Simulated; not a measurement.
# SiC (P6_3mc): Fe_Si, q = 0, part 2 of 2

Wanted: the geometry of Fe_Si at charge 0 in SiC (P6_3mc), and the states that it brings. We take a cell of 108 host atoms with 1 Si taken out and 1 Fe put in.

Plane-wave PAW DFT, r2SCAN; relaxation and single points of a defect supercell.

So far: Starting point; Geometry, r2SCAN.

**3. Levels and charges at this geometry**

Level of this step: plane-wave PAW DFT, r2SCAN; single point of a neutral defect supercell on the structure relaxed with r2SCAN; PAW set soft_1.

Defect states can disperse in a cell of this size, so the energy is taken again at a 2×2×2 shifted mesh, on the relaxed structure. This run also reports how far each state near the gap is spread.

The sampling is now a 2×2×2 shifted mesh.

Contents of q0.point/input.yaml:

```yaml
crystal:
  checkpoint: "../q0.relax.run"
  host: checkpoint
basis:
  ecutwfc: 500
  xc_grid: 2
hamiltonian:
  xc: r2scan
  pseudopotentials: { kind: paw, paw: { folder: soft_1 } }
kpoints:
  mp_grid: { grid: [2, 2, 2], shift: [0.5, 0.5, 0.5] }
scf:
  occupations: { method: fermi_dirac, width: 0.01 }
  max_iter: 80
output:
  forces: true
  eigenvalues: true
  charged_corrections:
    epsilon: [7.09, 7.09, 7.35]
    static_epsilon: [10.43, 10.43, 10.95]
    defect_position: [0.666667, 0.666667, 0.499722]
  eigenstates: { localisation: true }
  populations: true
  band_densities: [{ bands: [v1, v1] }, { bands: [c1, c1] }]
  write_density: true
  write_potential: true
  volumetric_format: npy
checkpoint:
  read: "../q0.relax.run"
  write: "../q0.point.run"
  compress: false
  write_wavefunctions: false
  write_every: 100000
```

On the command line:

```
$ dft run input.yaml --threads 4 --pin off --max-ram 15073MiB --backend cpu --events-out ev --progress --plain --runs-dir out
```

Numbers of over 12 decimals in the logs are rounded to 6 here.

Output:

```text
[...]
crystal.checkpoint: the structure is that of <dir>, a `relax` run, at its step 5: its result, under r2scan at a charge of 0 e; 108 atoms read, 0 with a starting moment; crystal.structure_sha256 for this input is
[...]
Crystal: 108 atoms, lattice volume = 1116.095 Å³
Basis set: ecut = 500 eV, 28399 PW (Γ), exchange–correlation on 144×144×240 points (8 copies of the dense FFT grid, shifted against one another)
Bands: 330, of which v1, the nominal top of the filled ones, is band 222 counted from 1 (221 counted from 0)
Symmetry: 1 space group operations
[...]
k-points: 4 of 8 (time reversal used)
[...]
Stability of the state it starts from, as read at its close in the unpolarized treatment: not read negative (Ritz values of 1 − χ₀K, real part plus size of imaginary part, from 0.95 to 1.2, by its mixing steps under no symmetry)
[...]
SCF iter   9: F=-51974.947747 eV  HF=-51974.947747 eV  |F-HF|=8.27e-9  |Δ(HF+E_count)|=   1.18e-8  Δρ=9.08e-7  dr2=1.01e-8  dr2_τ=3.55e-10  ethr=2.25e-11  ⟨swp⟩=7.0  Hψ=7788  notcnv=0
SCF 1 converged in 9 iterations: F = -51974.947747 eV  dr2 = 1.01e-8
[...]
SCF converged after 9 iterations
Free energy (F): -51974.947747 eV
[...]
Internal energy: -51974.947747 eV  (E = F + TS)
E sigma→0 (E₀):  -51974.947747 eV
Fermi energy:    10.670176 eV
[...]
--- Forces (eV/Å), atoms counted from 1 ---
  atom   1  Si     0.04198654    -0.02393939     0.04403231
  atom   2  Si    -0.04801949     0.03245238     0.02907655
  [... 26 atoms left out ...]
  atom  29  Si     0.11742007    -0.01539100     0.01574291
  [... 20 atoms left out ...]
  atom  50  Si    -0.05255238     0.06070360     0.04816353
  [... 2 atoms left out ...]
  atom  53  Si    -0.09566547     0.11960397    -0.10703221
  [... 5 atoms left out ...]
  atom  59  C     -0.03781480     0.00180289    -0.01420712
  [... 11 atoms left out ...]
  atom  71  C     -0.09277345     0.05008589    -0.02563768
  [... 17 atoms left out ...]
  atom  89  Si     0.06714435    -0.09866445     0.01313436
  [... 8 atoms left out ...]
  atom  98  Si    -0.08386078     0.01780675     0.02814307
  [... 2 atoms left out ...]
  atom 101  Fe     0.14557405    -0.07154903     0.09284111
  [... 2 atoms left out ...]
  atom 104  C      0.07944844    -0.04266701    -0.11703660
  [... 2 atoms left out ...]
  atom 107  C     -0.02674769     0.02856122    -0.02418820
  [... 1 atom left out ...]
  max |Σ_I F_I| component: 9.03e-2 eV/Å
--- Band table (eV) ---
[...]
[... further k-points left out ...]
--- Löwdin populations: 108 sites ---
  site symbol       q [e]
     0     Si      2.9328
     1     Si      2.9328
  [... 26 atoms left out ...]
    28     Si      2.9677
  [... 20 atoms left out ...]
    49     Si      2.9467
  [... 2 atoms left out ...]
    52     Si      2.9666
  [... 5 atoms left out ...]
    58      C      4.8931
  [... 11 atoms left out ...]
    70      C      4.8870
  [... 17 atoms left out ...]
    88     Si      2.9679
  [... 8 atoms left out ...]
    97     Si      2.9469
  [... 2 atoms left out ...]
   100     Fe     15.1284
  [... 2 atoms left out ...]
   103      C      4.9121
  [... 2 atoms left out ...]
   106      C      4.8934
  [... 1 atom left out ...]
  spilling = 0.009864 (of n_electrons = 444.000000)
--- Band densities, each state counted as filled ---
  window                                       electrons  max residual (eV)  cut levels
  bands: [v1, v1]                               2.000000            9.0e-10           0
  bands: [c1, c1]                               2.000000             4.9e-5           0
```

Run time: 4.2 min. Hardware: 4 threads of Arm Neoverse V2, shared host; peak memory 8.2 GiB; 17 min of CPU time.

Under r2SCAN at a 2×2×2 shifted mesh the largest force component on this structure is 0.15 eV/Å, so it isn't at rest in these settings.

From eigenstates.tsv, first k-point; energies on the run's zero. The participation number counts the atoms that a state is spread over, of 108; bands count from 0.

| spin | band | energy (eV) | occupation | participation | largest share on | share |
| --- | --- | --- | --- | --- | --- | --- |
| both | 216 | 8.889 | 2.00 | 74.5 | C55 | 0.03 |
| both | 217 | 8.927 | 2.00 | 73.5 | C94 | 0.03 |
| both | 218 | 8.999 | 2.00 | 75.3 | C103 | 0.03 |
| both | 219 | 9.129 | 2.00 | 77.5 | C10 | 0.02 |
| both | 220 | 9.875 | 2.00 | 2.1 | Fe101 | 0.68 |
| both | 221 | 9.977 | 2.00 | 2.3 | Fe101 | 0.66 |
| both | 222 | 11.363 | 0.00 | 4.7 | Fe101 | 0.44 |
| both | 223 | 11.466 | 0.00 | 5.6 | Fe101 | 0.40 |
| both | 224 | 11.587 | 0.00 | 4.3 | Fe101 | 0.46 |
| both | 225 | 12.384 | 0.00 | 86.2 | Si16 | 0.02 |
| both | 226 | 12.449 | 0.00 | 71.9 | Fe101 | 0.03 |

Under r2SCAN at the first k-point of a 2×2×2 shifted mesh, the highest filled state is spread over 2 of 108 atoms, and the lowest empty one, 1.39 eV above it, is spread over 5 of 108 atoms.

Löwdin populations of the atoms near the centre, and their excess over far atoms of the same element, which can also hold differences between inequivalent host sites (the log counts sites from 0):

| atom | distance from the centre (Å) | electrons | excess |
| --- | --- | --- | --- |
| Fe101 | 0.02 | 15.128 | - |
| C59 | 1.89 | 4.893 | -0.084 |
| C107 | 1.89 | 4.893 | -0.083 |
| C71 | 1.90 | 4.887 | -0.090 |
| C104 | 1.90 | 4.912 | -0.065 |
| Si89 | 3.07 | 2.968 | 0.026 |
| Si29 | 3.07 | 2.968 | 0.026 |
| Si53 | 3.07 | 2.967 | 0.025 |

Smooth density of the highest filled band in the ac plane at fractional y = 0.667, through the centre, with atoms of Si and C and Fe within 0.45 Å of it.

Values in Å⁻³, 13 rows by 16 columns, each cell a mean:
```
0.0 0.0 0.0 0.0 0.0 0.0 0.0 0.0 0.0 0.0 0.0 0.0 0.0 0.0 0.0 0.0
0.0 0.0 0.0 0.0 0.0 0.0 0.0 0.0 0.0 0.0 0.0 0.0 0.0 0.0 0.0 0.0
0.0 0.0 0.0 0.0 0.0 0.0 0.0 0.0 0.0 0.0 0.0 0.0 0.0 0.0 0.0 0.0
0.0 0.0 0.0 0.0 0.0 0.0 0.0 0.0 0.0 0.0 0.0 0.0 0.0 0.0 0.0 0.0
0.0 0.0 0.0 0.0 0.0 0.0 0.0 0.0 0.0 0.0 0.0 0.0 0.0 0.0 0.0 0.0
0.0 0.0 0.0 0.0 0.0 0.0 0.0 0.0 0.0 0.0 0.0 0.0 0.0 0.0 0.0 0.0
0.0 0.0 0.0 0.0 0.0 0.0 0.0 0.0 0.0 0.2 1.1 0.7 0.0 0.0 0.0 0.0
0.0 0.0 0.0 0.0 0.0 0.0 0.0 0.0 0.0 0.0 0.0 0.0 0.0 0.0 0.0 0.0
0.0 0.0 0.0 0.0 0.0 0.0 0.0 0.0 0.0 0.0 0.0 0.0 0.0 0.0 0.0 0.0
0.0 0.0 0.0 0.0 0.0 0.0 0.0 0.0 0.0 0.0 0.0 0.0 0.0 0.0 0.0 0.0
0.0 0.0 0.0 0.0 0.0 0.0 0.0 0.0 0.0 0.0 0.0 0.0 0.0 0.0 0.0 0.0
0.0 0.0 0.0 0.0 0.0 0.0 0.0 0.0 0.0 0.0 0.0 0.0 0.0 0.0 0.0 0.0
0.0 0.0 0.0 0.0 0.0 0.0 0.0 0.0 0.0 0.0 0.0 0.0 0.0 0.0 0.0 0.0
```
Columns run along a (9.2 Å), rows up along c (15.1 Å). Atoms in or near the plane, at fractional coordinates: Si at (0.00, 0.50), Si at (0.00, 0.00), C at (0.00, 0.87), C at (0.00, 0.37), Si at (0.33, 0.50), Si at (0.33, 0.00), C at (0.33, 0.87), C at (0.33, 0.37), Fe at (0.67, 0.50), Si at (0.67, 0.00), C at (0.67, 0.87), C at (0.67, 0.37).

Smooth density of the lowest empty band in the ac plane at fractional y = 0.667, through the centre, with atoms of Si and C and Fe within 0.45 Å of it.

Ten steps, logarithmic in the rise over the least value, from '0' (0.00 × 1e-1 Å⁻³) to '9' (9.42 × 1e-1 Å⁻³), each cell a mean:
```
00000000000000000000000000
00000000000000000000000000
00000000000000000000000000
00000000000000000000000000
00000000000000000000000000
00000000000000000000000000
00000000000000000000000000
00000000000000000000000000
00000000000000001111000000
00000000001000012332100000
00000000011100025652111000
00000000000001248996111100
00000000000002357973000000
00000000000001222221000000
00000000000000012432100000
00000000000000012321000000
00000000000000112211000000
00000000000000000000000000
00000000000000000000000000
00000000000000000000000000
00000000000000000000000000
00000000000000000000000000
00000000000000000000000000
00000000000000000000000000
```
Columns run along a (9.2 Å), rows up along c (15.1 Å). Atoms in or near the plane, at fractional coordinates: Si at (0.00, 0.50), Si at (0.00, 0.00), C at (0.00, 0.87), C at (0.00, 0.37), Si at (0.33, 0.50), Si at (0.33, 0.00), C at (0.33, 0.87), C at (0.33, 0.37), Fe at (0.67, 0.50), Si at (0.67, 0.00), C at (0.67, 0.87), C at (0.67, 0.37).

Electrostatic potential energy in the ac plane at fractional y = 0.667, through the centre, with atoms of Si and C and Fe within 0.45 Å of it. With pseudopotentials it is smooth inside the atoms' cores, unlike the true potential.

Values in eV, 13 rows by 16 columns, each cell a mean:
```
-11   1  11   9  -5 -11  -5   9  11   1 -11  -9   6  11   6  -9
-28   2   6   7  -7 -30  -9   7   7   2 -27 -20   6   6   7 -19
  8   9   4   6  10   8  10   6   4   9   9   9   8   3   8   9
 13  11   7   8  12  13  12   8   7  11  13  12  10   6   9  12
 11   9   3   4  10  11  10   5   3   8  11  11   7   2   6  11
  0   8  10  10   5  -1   5  10  10   8  -2   2  10  10   9   2
-17  -8   9   7 -17 -15 -16   7  10 -11 -34 -30   1  10   1 -20
-14   6  11  10  -1 -15   0  11  11   6 -14  -7  10  11   9  -8
-13   4   2   3  -2 -14  -1   4   2   3 -13  -8   5   1   5  -8
 13  12   9   9  12  13  12  10   9  12  13  13  11   9  11  13
 12   9   2   4  10  12  10   4   2   9  12  11   6   1   6  11
 10  10   8   9  10  10  10   9   8  10  10  10   9   8  10  10
-12  -3   9   8  -9 -11  -9   7   9  -2 -12 -12   3   9   4 -13
```
Columns run along a (9.2 Å; values clipped at the 3rd and 97th percentile), rows up along c (15.1 Å). Atoms in or near the plane, at fractional coordinates: Si at (0.00, 0.50), Si at (0.00, 0.00), C at (0.00, 0.87), C at (0.00, 0.37), Si at (0.33, 0.50), Si at (0.33, 0.00), C at (0.33, 0.87), C at (0.33, 0.37), Fe at (0.67, 0.50), Si at (0.67, 0.00), C at (0.67, 0.87), C at (0.67, 0.37).

**4. Outcome**

| Quantity | Value |
| --- | --- |
| charge | 0 |
| total moment | none, the run has no spin polarisation |
| energy gained in the first finished relaxation of this state as set up | 3.51 eV, from the randomly displaced start |
| largest displacement from the ideal sites | 0.02 Å |
| neighbours of Fe101 | C 1.88, C 1.90, C 1.90, C 1.91, Si 3.07, Si 3.07, Si 3.07, Si 3.08, Si 3.08, Si 3.08, Si 3.08, Si 3.08, Si 3.08, Si 3.08 Å |
| move of Fe101 off its site | 0.02 Å |
| highest filled state at the first k-point | spread over 2 of 108 atoms |
| lowest empty state at the first k-point | 1.39 eV above it, spread over 5 of 108 atoms |

**Reading.** At charge 0 the cell relaxes by 3.51 eV from its start (a figure that depends in part on that start) in its first finished relaxation; after the last one (r2SCAN) atoms stand up to 0.02 Å from the ideal sites; at the first k-point the highest filled state is spread over 2 of 108 atoms and the lowest empty one lies 1.39 eV above it. place-levels (r2SCAN) holds charge 0 at 0 μB (lowest) and 2 μB (0.45 eV over the lowest), and puts (+1/0) at 0.44 eV above the valence top, with a gap of 2.37 eV. The energy fell by 3.511 eV from the randomly displaced start; against the sites as typed, Fe101 ends farthest off, by 0.02 Å, once the mean shift is taken out. Keep in mind: r2SCAN makes the gap too small and tends to spread out bound carriers; force components of up to 0.15 eV/Å remain in a run at the final settings.

[Logs are printed without paths, hosts, clocks, repeated set-up lines and the standing remarks that a program may print on its own settings, such as how far it seeks lower states.]

[Hosts, paths, dates, database ids (printed as entryN), source tags and the programs' standing remarks are cut or masked in the printed files.]

[A defect's name tells the site on which it was built; relaxed atoms can leave that site.]

[For some hosts the program warned that the k-mesh of the response run may be too coarse for force constants and the static dielectric constant; such warnings are not shown here.]
